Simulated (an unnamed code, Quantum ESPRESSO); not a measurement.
**Polarisability and absorbance of two-dimensional WSO (model structure)**

Aim: how much light one layer of WSO (model structure) absorbs, and at which energies. The cell was made here by substitution or stacking, whether or not such a phase is known. The cell is first relaxed with the unnamed code.

Calculated with Quantum ESPRESSO 7.5; DFT, PBE, plane waves with norm-conserving potentials (PseudoDojo), scalar-relativistic, independent-particle optical response without local fields and without the non-local commutator.

## Step 1: The structure

The cell holds 3 atoms: 1 W, 1 S and 1 O. Cell: a = 2.860 Å, b = 2.860 Å, c = 29.470 Å, α = 90.0°, β = 90.0°, γ = 60.0°. The S of the upper face replaced by O in a single layer of WS2. Vacuum lies along c. The height across the vacuum is the one that the program set for its solve, not the one typed.

As a file:

```cif
data_structure
_symmetry_space_group_name_H-M 'P 1'
_symmetry_Int_Tables_number 1
_cell_length_a 2.8600
_cell_length_b 2.8600
_cell_length_c 29.4700
_cell_angle_alpha 90.000
_cell_angle_beta 90.000
_cell_angle_gamma 60.000
_cell_volume 208.76
loop_
_atom_site_label
_atom_site_type_symbol
_atom_site_fract_x
_atom_site_fract_y
_atom_site_fract_z
_atom_site_occupancy
W1 W 0.33333 0.33333 0.32400 1
S2 S 0.00000 0.00000 0.27647 1
O3 O 0.00000 0.00000 0.37267 1
```

## Step 2: Relaxation

The structure was built or cut out here, so it is relaxed before any spectrum is computed.

This step: DFT, PBE, plane-wave PAW, default files, scalar-relativistic, relaxation (unnamed code).

The input, input.yaml:

```yaml
crystal:
  lattice:
    - [2.8600274251, 0.0, 0.0]
    - [1.4300137125, 2.4768564056, 0.0]
    - [0.0, 0.0, 19.130357]
  atoms:
    - { symbol: W, position: [0.3333333333, 0.3333333333, 0.49911008] }
    - { symbol: S, position: [0.0, 0.0, 0.4259033] }
    - { symbol: O, position: [0.0, 0.0, 0.5740967] }
  periodic: [true, true, false]
kpoints:
  mp_grid: { grid: [9, 9, 1] }
scf:
  occupations: { method: fermi_dirac, width: 0.05 }
hamiltonian:
  xc: pbe
output:
  forces: true
  stress: true
relax:
  f_tol: 0.02
  max_steps: 50
  cell: {}
```

Command:

```
dft run input.yaml --threads 4 --pin off --max-ram 8192MiB --backend cpu --events-out ev --progress --plain --runs-dir out
```

Numbers of over 12 decimals in the logs are rounded to 6 here.

Output:

```text
Warning: crystal.periodic: the lattice vector that does not repeat stood 0.000° off the slab's normal, 19.130 Å along it as the deck builds it. The run solves the slab on a vector along the normal, 29.470 Å long, with every atom where it was (on the deck's vector they left 16.30 Å outside them, and the widest stretch free of ions among them is 1.43 Å). A fractional position that the run reports is one of the run's ce [...]
crystal.periodic: the lattice vector that does not repeat stood 0.000° off the slab's normal, 19.130 Å along it as the deck builds it. The run solves the slab on a vector along the normal, 29.470 Å long, with every atom where it was (on the deck's vector they left 16.30 Å outside them, and the widest stretch free of ions among them is 1.43 Å). A fractional position that the run reports is one of the run's cell, which [...]
Engine: dft, aarch64-unknown-linux-gnu
Pseudopotentials: kind: paw
Pseudopotential: W, paw, valence charge 14, recommended cutoff 420 eV (normal), W.paw
Pseudopotential: S, paw, valence charge 6, recommended cutoff 420 eV (normal), S.paw
Pseudopotential: O, paw, valence charge 6, recommended cutoff 420 eV (normal), O.paw
Functional definition: PBE
  parameter kappa = 0.804
  parameter beta = 0.066725
  exchange = pbe_x(kappa = kappa, mu = beta*pi^2/3)
  correlation = pbe_c(beta = beta)
Crystal: 3 atoms, lattice volume = 208.762 Å³
Basis set: ecut = 420 eV, 4083 PW (Γ), exchange–correlation on 40×40×400 points (8 copies of the dense FFT grid, shifted against one another)
Bands: 17, of which v1, the nominal top of the filled ones, is band 13 counted from 1 (12 counted from 0)
Symmetry: 6 space group operations
Space group: P3m1 (ITA 156), of the structure as read, at distance tolerance 5.9e-5 Å
k-points: 12 of 81 (time reversal used)
Non-local potential: W, projectors of the file, l = 0: 3, l = 1: 2, l = 2: 2, l = 3: 1
Non-local potential: S, projectors of the file, l = 0: 2, l = 1: 2, l = 2: 2
Non-local potential: O, projectors of the file, l = 0: 2, l = 1: 2, l = 2: 1
PAW form: soft (Blöchl's): semilocal exchange-correlation on the pseudo side does not see the compensation charge
PAW one-centre angular grid: W, 590 points (default); XC on 64 Gauss nodes
PAW one-centre angular grid: S, 110 points (default); XC on 64 Gauss nodes
PAW one-centre angular grid: O, 110 points (default); XC on 64 Gauss nodes
Initial density: superposition of atomic densities (neutral atoms: chi_scale 0, normalization atom), corrected by the library's trained network
Initial wavefunctions: pseudopotential atomic-orbital guess
Functional: x = pbe(κ = 0.804, μ = 0.219515), c = pbe(β = 0.066725)
SCF iter   1: F=—  HF=-11853.947393 eV  |F-HF|=—  |Δ(HF+E_count)|=         —  Δρ=1.30e-2  dr2=1.71e0  ethr=1.77e-3  ⟨swp⟩=15.5  Hψ=2241  notcnv=0
preconditioner: auto → Resta (q_TF=auto, 1.928 Å⁻¹)  ε∞=2.1  [insulator: Δε(μ)=2.135 eV  Ē_g=10.376 eV  σ=0.050 eV  W_gap=1.00  n_scr=18 (ndim 8)  ℏωp=10.9 eV  f_vac=0.788  D(μ)=0.00/eV (n_scr^D=0)  ε∞_Penn≈2.1  vacuum switching on, ρ_ref=7.8e-3 e/Å³]
SCF iter   2: F=—  HF=-11854.437293 eV  |F-HF|=—  |Δ(HF+E_count)|=   4.90e-1  Δρ=2.93e-2  dr2=6.09e0  ethr=1.77e-3  ⟨swp⟩=6.2  Hψ=747  notcnv=0  recentre
SCF iter   3: F=—  HF=-11853.800581 eV  |F-HF|=—  |Δ(HF+E_count)|=   6.37e-1  Δρ=3.15e-3  dr2=1.22e-2  ethr=1.77e-3  ⟨swp⟩=5.3  Hψ=620  notcnv=0
SCF iter   4: F=—  HF=-11853.808595 eV  |F-HF|=—  |Δ(HF+E_count)|=   8.01e-3  Δρ=3.23e-3  dr2=5.42e-2  ethr=4.70e-5  ⟨swp⟩=4.2  Hψ=747  notcnv=0
SCF iter   5: F=—  HF=-11853.803110 eV  |F-HF|=—  |Δ(HF+E_count)|=   5.49e-3  Δρ=6.85e-4  dr2=6.30e-3  ethr=4.70e-5  ⟨swp⟩=3.2  Hψ=402  notcnv=0
SCF iter   6: F=—  HF=-11853.802703 eV  |F-HF|=—  |Δ(HF+E_count)|=   4.06e-4  Δρ=2.98e-4  dr2=4.31e-4  ethr=2.42e-5  ⟨swp⟩=2.5  Hψ=308  notcnv=0
SCF iter   7: F=—  HF=-11853.802675 eV  |F-HF|=—  |Δ(HF+E_count)|=   2.79e-5  Δρ=8.81e-5  dr2=3.59e-5  ethr=1.66e-6  ⟨swp⟩=3.7  Hψ=459  notcnv=0
SCF iter   8: F=—  HF=-11853.802605 eV  |F-HF|=—  |Δ(HF+E_count)|=   7.01e-5  Δρ=1.14e-5  dr2=3.79e-7  ethr=1.38e-7  ⟨swp⟩=4.0  Hψ=484  notcnv=0
SCF iter   9: F=-11853.802605 eV  HF=-11853.802605 eV  |F-HF|=9.77e-9  |Δ(HF+E_count)|=   1.14e-7  Δρ=4.23e-6  dr2=5.45e-8  ethr=3.85e-10  ⟨swp⟩=9.3  Hψ=1274  notcnv=0
SCF 1 converged in 9 iterations: F = -11853.802605 eV  dr2 = 5.45e-8
  greatest PAW one-centre occupation: 0.999 electrons in one spin orbital (limit 2), on the W atom at site 0 (counted from 0), in its partial waves of l = 0
relax step   1: F+E_penalty+E_count = -11853.80260520 eV  Δ(F+E_penalty+E_count) = +0.000e0 eV  max|allowed force component| = 1.238e1 eV/Å  Δτ_max = 0.0000 Å  P = +24.342 N/m  Ω = 208.762 Å³  fix = [c, alpha, beta]  reactions: c +0.000 N/m  (9 SCF iters, dr2 threshold 1.00e-7 eV, accepted)
Crystal: 3 atoms, lattice volume = 229.689 Å³
Basis set: ecut = 420 eV, 4359 PW (Γ), exchange–correlation on 40×40×400 points (8 copies of the dense FFT grid, shifted against one another)
Initial density: handed on by an earlier stage of this run
Initial wavefunctions: those handed on with the density
iter 1 solved again at ethr=2.28e-3 eV; its pass at ethr=3.10e-3 eV (dr2=5.93e-1 eV) is discarded
SCF iter   1: F=—  HF=-11855.757233 eV  |F-HF|=—  |Δ(HF+E_count)|=         —  Δρ=1.77e-2  dr2=5.93e-1  ethr=2.28e-3  ⟨swp⟩=1.0  Hψ=2319  notcnv=0
preconditioner: auto → none  [insulator: Δε(μ)=1.455 eV  Ē_g=10.344 eV  σ=0.050 eV  W_gap=1.00  n_scr=16 (ndim 8)  ℏωp=10.4 eV  f_vac=0.789  D(μ)=0.00/eV (n_scr^D=0)  ε∞_Penn≈2.0]
SCF iter   2: F=—  HF=-11855.720180 eV  |F-HF|=—  |Δ(HF+E_count)|=   3.71e-2  Δρ=1.23e-2  dr2=7.76e-1  ethr=2.28e-3  ⟨swp⟩=4.0  Hψ=515  notcnv=0
SCF iter   3: F=—  HF=-11855.650765 eV  |F-HF|=—  |Δ(HF+E_count)|=   6.94e-2  Δρ=5.57e-3  dr2=4.71e-1  ethr=2.28e-3  ⟨swp⟩=4.0  Hψ=501  notcnv=0
SCF iter   4: F=—  HF=-11855.609746 eV  |F-HF|=—  |Δ(HF+E_count)|=   4.10e-2  Δρ=3.90e-3  dr2=3.26e-2  ethr=1.81e-3  ⟨swp⟩=3.0  Hψ=342  notcnv=0
SCF iter   5: F=—  HF=-11855.606160 eV  |F-HF|=—  |Δ(HF+E_count)|=   3.59e-3  Δρ=2.13e-3  dr2=5.32e-3  ethr=1.26e-4  ⟨swp⟩=3.1  Hψ=469  notcnv=0
SCF iter   6: F=—  HF=-11855.606946 eV  |F-HF|=—  |Δ(HF+E_count)|=   7.86e-4  Δρ=5.65e-4  dr2=3.28e-4  ethr=2.05e-5  ⟨swp⟩=3.6  Hψ=452  notcnv=0
SCF iter   7: F=—  HF=-11855.607015 eV  |F-HF|=—  |Δ(HF+E_count)|=   6.92e-5  Δρ=1.53e-4  dr2=2.34e-5  ethr=1.26e-6  ⟨swp⟩=3.4  Hψ=399  notcnv=0
SCF iter   8: F=—  HF=-11855.607038 eV  |F-HF|=—  |Δ(HF+E_count)|=   2.29e-5  Δρ=3.13e-5  dr2=1.40e-6  ethr=8.99e-8  ⟨swp⟩=3.2  Hψ=449  notcnv=0
[...]
Crystal: 3 atoms, lattice volume = 229.824 Å³
iter 1 solved again at ethr=1.07e-4 eV; its pass at ethr=3.10e-3 eV (dr2=2.78e-2 eV) is discarded
SCF iter   1: F=—  HF=-11855.671590 eV  |F-HF|=—  |Δ(HF+E_count)|=         —  Δρ=3.73e-3  dr2=2.66e-2  ethr=1.07e-4  ⟨swp⟩=3.3  Hψ=1926  notcnv=0
preconditioner: auto → none  [insulator: Δε(μ)=1.598 eV  Ē_g=10.066 eV  σ=0.050 eV  W_gap=1.00  n_scr=16 (ndim 8)  ℏωp=10.4 eV  f_vac=0.788  D(μ)=0.00/eV (n_scr^D=0)  ε∞_Penn≈2.1]
SCF iter   2: F=—  HF=-11855.662467 eV  |F-HF|=—  |Δ(HF+E_count)|=   9.12e-3  Δρ=1.03e-3  dr2=2.09e-3  ethr=1.02e-4  ⟨swp⟩=2.7  Hψ=395  notcnv=0
SCF iter   3: F=—  HF=-11855.663391 eV  |F-HF|=—  |Δ(HF+E_count)|=   9.24e-4  Δρ=1.04e-3  dr2=1.22e-2  ethr=8.04e-6  ⟨swp⟩=4.1  Hψ=533  notcnv=0
SCF iter   4: F=—  HF=-11855.662312 eV  |F-HF|=—  |Δ(HF+E_count)|=   1.08e-3  Δρ=4.31e-4  dr2=1.09e-3  ethr=8.04e-6  ⟨swp⟩=3.2  Hψ=400  notcnv=0
SCF iter   5: F=—  HF=-11855.662247 eV  |F-HF|=—  |Δ(HF+E_count)|=   6.53e-5  Δρ=1.99e-4  dr2=8.19e-5  ethr=4.21e-6  ⟨swp⟩=2.5  Hψ=288  notcnv=0
SCF iter   6: F=—  HF=-11855.662225 eV  |F-HF|=—  |Δ(HF+E_count)|=   2.19e-5  Δρ=6.56e-5  dr2=7.63e-6  ethr=3.15e-7  ⟨swp⟩=3.4  Hψ=396  notcnv=0
SCF iter   7: F=—  HF=-11855.662225 eV  |F-HF|=—  |Δ(HF+E_count)|=   3.59e-7  Δρ=2.51e-5  dr2=5.95e-7  ethr=2.94e-8  ⟨swp⟩=3.2  Hψ=449  notcnv=0
SCF iter   8: F=-11855.662225 eV  HF=-11855.662225 eV  |F-HF|=6.22e-8  |Δ(HF+E_count)|=   1.61e-7  Δρ=5.69e-6  dr2=9.67e-8  ethr=1.15e-9  ⟨swp⟩=8.2  Hψ=1065  notcnv=0
SCF 3 converged in 8 iterations: F = -11855.662225 eV  dr2 = 9.67e-8
relax step   3: F+E_penalty+E_count = -11855.66222515 eV  Δ(F+E_penalty+E_count) = -5.519e-2 eV  max|allowed force component| = 2.700e-2 eV/Å  Δτ_max = 0.0464 Å  P = +0.008 N/m  Ω = 229.824 Å³  energy of the carried Pulay correction = -8.491e-3 eV  fix = [c, alpha, beta]  reactions: c +0.000 N/m  (8 SCF iters, dr2 threshold 3.00e-7 eV, accepted)
[...]
relax step   4: F+E_penalty+E_count = -11855.66218667 eV  Δ(F+E_penalty+E_count) = +3.848e-5 eV  max|allowed force component| = 9.204e-4 eV/Å  Δτ_max = 0.0014 Å  P = -0.039 N/m  Ω = 229.984 Å³  energy of the carried Pulay correction = -8.552e-3 eV  fix = [c, alpha, beta]  reactions: c -0.000 N/m  (6 SCF iters, dr2 threshold 4.56e-8 eV, accepted)
[...]
relax step   5: F+E_penalty+E_count = -11855.67702193 eV  Δ(F+E_penalty+E_count) = -1.484e-2 eV  max|allowed force component| = 3.217e-3 eV/Å  Δτ_max = 0.0000 Å  P = +0.291 N/m  Ω = 229.984 Å³  fix = [c, alpha, beta]  reactions: c +0.000 N/m  stress off target by 2.91e-1 N/m on what of the cell is left free  SCF on the basis re-selected at this cell (its energy is not comparable with the rows above)  (10 SCF iters)
[...]
relax step   6: F+E_penalty+E_count = -11855.67701639 eV  Δ(F+E_penalty+E_count) = +5.536e-6 eV  max|allowed force component| = 1.250e-2 eV/Å  Δτ_max = 0.0013 Å  P = +0.070 N/m  Ω = 230.413 Å³  energy of the carried Pulay correction = -1.578e-4 eV  fix = [c, alpha, beta]  reactions: c +0.000 N/m  (6 SCF iters, dr2 threshold 1.28e-7 eV, accepted)
[...]
relax step   7: F+E_penalty+E_count = -11855.67698304 eV  Δ(F+E_penalty+E_count) = +3.336e-5 eV  max|allowed force component| = 6.757e-3 eV/Å  Δτ_max = 0.0004 Å  P = -0.013 N/m  Ω = 230.527 Å³  energy of the carried Pulay correction = -2.000e-4 eV  fix = [c, alpha, beta]  reactions: c -0.000 N/m  (6 SCF iters, dr2 threshold 7.34e-9 eV, accepted)
iter 1 solved again at ethr=2.88e-7 eV; its pass at ethr=3.10e-3 eV (dr2=7.48e-5 eV) is discarded
SCF iter   1: F=—  HF=-11855.677118 eV  |F-HF|=—  |Δ(HF+E_count)|=         —  Δρ=1.63e-5  dr2=3.17e-8  ethr=2.88e-7  ⟨swp⟩=6.8  Hψ=3198  notcnv=0
eigensolver tolerance schedule: the retry pair's looser diagonalisation over-reported the residual by 2354.23 of it (diagonalisation noise at 0.28 of the residual, at the tolerance the schedule requests for it); recorded, not acted on — ethr = c·dr2/N_el stays at c = 1.0e-1
SCF iter   2: F=—  HF=-11855.677174 eV  |F-HF|=—  |Δ(HF+E_count)|=   5.59e-5  Δρ=8.06e-6  dr2=2.02e-8  ethr=1.22e-10  ⟨swp⟩=6.4  Hψ=801  notcnv=0
SCF iter   3: F=—  HF=-11855.677214 eV  |F-HF|=—  |Δ(HF+E_count)|=   4.00e-5  Δρ=5.21e-6  dr2=1.18e-7  ethr=7.78e-11  ⟨swp⟩=4.5  Hψ=508  notcnv=0  recentre
SCF iter   4: F=—  HF=-11855.677228 eV  |F-HF|=—  |Δ(HF+E_count)|=   1.40e-5  Δρ=1.93e-6  dr2=3.48e-8  ethr=7.78e-11  ⟨swp⟩=3.3  Hψ=362  notcnv=0
SCF iter   5: F=—  HF=-11855.677231 eV  |F-HF|=—  |Δ(HF+E_count)|=   2.96e-6  Δρ=8.00e-7  dr2=3.57e-10  ethr=7.78e-11  ⟨swp⟩=3.0  Hψ=304  notcnv=0
SCF iter   6: F=—  HF=-11855.677232 eV  |F-HF|=—  |Δ(HF+E_count)|=   1.11e-6  Δρ=3.94e-7  dr2=4.17e-11  ethr=1.37e-12  ⟨swp⟩=4.4  Hψ=568  notcnv=0
SCF iter   7: F=-11855.677233 eV  HF=-11855.677233 eV  |F-HF|=4.53e-8  |Δ(HF+E_count)|=   7.77e-7  Δρ=1.07e-7  dr2=1.77e-11  ethr=1.00e-12  ⟨swp⟩=12.3  Hψ=1533  notcnv=0
SCF 8 converged in 7 iterations: F = -11855.677233 eV  dr2 = 1.77e-11
relax step   8: F+E_penalty+E_count = -11855.67723295 eV  Δ(F+E_penalty+E_count) = -2.499e-4 eV  max|allowed force component| = 6.758e-3 eV/Å  Δτ_max = 0.0000 Å  P = -0.011 N/m  Ω = 230.527 Å³  fix = [c, alpha, beta]  reactions: c -0.000 N/m  stress off target by 1.08e-2 N/m on what of the cell is left free  SCF on the basis re-selected at this cell (its energy is not comparable with the rows above)  (7 SCF iters)
basis re-selected at this cell: Δ(F+E_penalty+E_count) = -2.499e-4 eV, ΔP = +0.002 N/m vs the last step (what re-selecting the basis moved, of the pressure what is left beyond the Pulay correction that the steps carried, after the strain that the cell walked since its last selection, with what the two solves' SCF thresholds leave and, on support functions, any second-order correction that the steps lacked; it is no m [...]
SCF converged after 7 iterations
Free energy (F): -11855.677233 eV
Harris-Foulkes:  -11855.677233 eV  (|F-HF|=4.53e-8)
Internal energy: -11855.677233 eV  (E = F + TS)
E sigma→0 (E₀):  -11855.677233 eV
Entropy (-TS):   -0.000000 eV (-0.000 meV/atom)
Fermi energy:    -4.855362 eV
--- Per-component energies (eV) ---
  E_band       = -655.997791
  E_kinetic    = 732.618154
  E_local      = -49182.648500  (includes V_loc(G=0)·N_el)
  E_nonlocal   = 76.055446
  E_hartree    = 24151.807855
  E_xc         = -438.070396
  E_vxc        = -420.683555  (∫ρ·V_xc dr)
  E_paw        = -9320.189971  (= ΣΔE_a)
  E_vpaw       = -164.957266  (= ΣTr[D̂ρ^β])
  E_aug_tail   = 0.002362  (compensation charges beyond the density's cutoff)
  E_ewald      = 22124.747817
  E_smearing   = -0.000000  (= −TS)
  E_closure    = 0.000000  (closes the sum)
  Σ components = -11855.677233   (vs F -11855.677233, Δ=0.00e0)
--- Forces (eV/Å), atoms counted from 1 ---
  atom   1  W      0.00000000    -0.00000000    -0.00587548
  atom   2  S      0.00000000     0.00000000     0.00675766
  atom   3  O      0.00000000    -0.00000000    -0.00088275
  max |Σ_I F_I| component: 5.71e-7 eV/Å
--- 2D stress c σ (N/m, compression-positive) ---
       -0.010830      -0.000000       0.000000
       -0.000000      -0.010830       0.000000
        0.000000       0.000000      -0.000000
  P = ½ c Tr σ = -0.0108 N/m
--- Relaxed structure (6 steps of the walk, 6 accepted, 2 SCFs on fresh bases) ---
  F+E_penalty+E_count = -11855.67723295 eV   max|allowed force component| = 6.758e-3 eV/Å   (the final SCF, on the basis selected at the relaxed cell)
  cell:  # Å, volume = 230.5266 Å³
    - [3.005420, 3.0334987757395523e-11, 0]
    - [1.502710, 2.602770, 0]
    - [0, 0, 29.469985]
  atoms:
    - { symbol: W, position: [0.333333, 0.333333, 0.329690] }
    - { symbol: S, position: [-3.383335828935309e-17, 1.130782710290298e-17, 0.274208] }
    - { symbol: O, position: [-3.5367278210142675e-17, 1.1307827102902972e-17, 0.369246] }
```

It took 10 s on 4 threads of Arm Neoverse V2, shared host; peak memory 0.48 GiB.

With the open boundary the program solves in a cell lengthened to 29.5 Å along the normal; volumes below are of that cell.

The steps of the relaxation:

| step | energy less that of the first step (eV) | largest force component (eV/Å) | volume (Å³) |
| --- | --- | --- | --- |
| 1 | 0.0000 | 12.3849 | 208.76 |
| 2 | -1.8044 | 1.5551 | 229.69 |
| 3 | -1.8596 | 0.0270 | 229.82 |
| 4 | -1.8596 | 0.0009 | 229.98 |
| 5* | -1.8744 | 0.0032 | 229.98 |
| 6 | -1.8744 | 0.0125 | 230.41 |
| 7 | -1.8744 | 0.0068 | 230.53 |
| 8* | -1.8746 | 0.0068 | 230.53 |

Relaxation steps marked * repeat the geometry before them on a plane-wave basis chosen anew for their cell, so energy and pressure can jump there.

Forces are held to the 6 operations that the run works with; a distortion that breaks them can't arise in this run.

| cell as run | before | after | change |
| --- | --- | --- | --- |
| a (Å) | 2.860 | 3.005 | +5.1 % |
| b (Å) | 2.860 | 3.005 | +5.1 % |

The atoms that moved most (Å, along periodic axes as changes of fractional coordinates times the final cell, across vacuum about the mean position):

| atom | dx | dy | dz | length |
| --- | --- | --- | --- | --- |
| W1 | 0.000 | 0.000 | 0.168 | 0.168 |
| O3 | 0.000 | 0.000 | -0.101 | 0.101 |
| S2 | 0.000 | 0.000 | -0.067 | 0.067 |

The relaxed structure:

```cif
data_structure
_symmetry_space_group_name_H-M 'P 1'
_symmetry_Int_Tables_number 1
_cell_length_a 3.0054
_cell_length_b 3.0054
_cell_length_c 29.4700
_cell_angle_alpha 90.000
_cell_angle_beta 90.000
_cell_angle_gamma 60.000
_cell_volume 230.53
loop_
_atom_site_label
_atom_site_type_symbol
_atom_site_fract_x
_atom_site_fract_y
_atom_site_fract_z
_atom_site_occupancy
W1 W 0.33333 0.33333 0.32969 1
S2 S 0.00000 0.00000 0.27421 1
O3 O 0.00000 0.00000 0.36925 1
```

The relaxation ends with a largest force component of 0.0068 eV/Å.

(Continued in part 2 of 4.)

[Machine, clock, banner and «Message from routine» lines are left out of the logs.]

[Logs are printed without paths, hosts, clocks, repeated set-up lines and the standing remarks that a program may print on its own settings, such as how far it seeks lower states.]

[Hosts, paths, dates, database ids (printed as entryN), source tags and the programs' standing remarks are cut or masked in the printed files.]
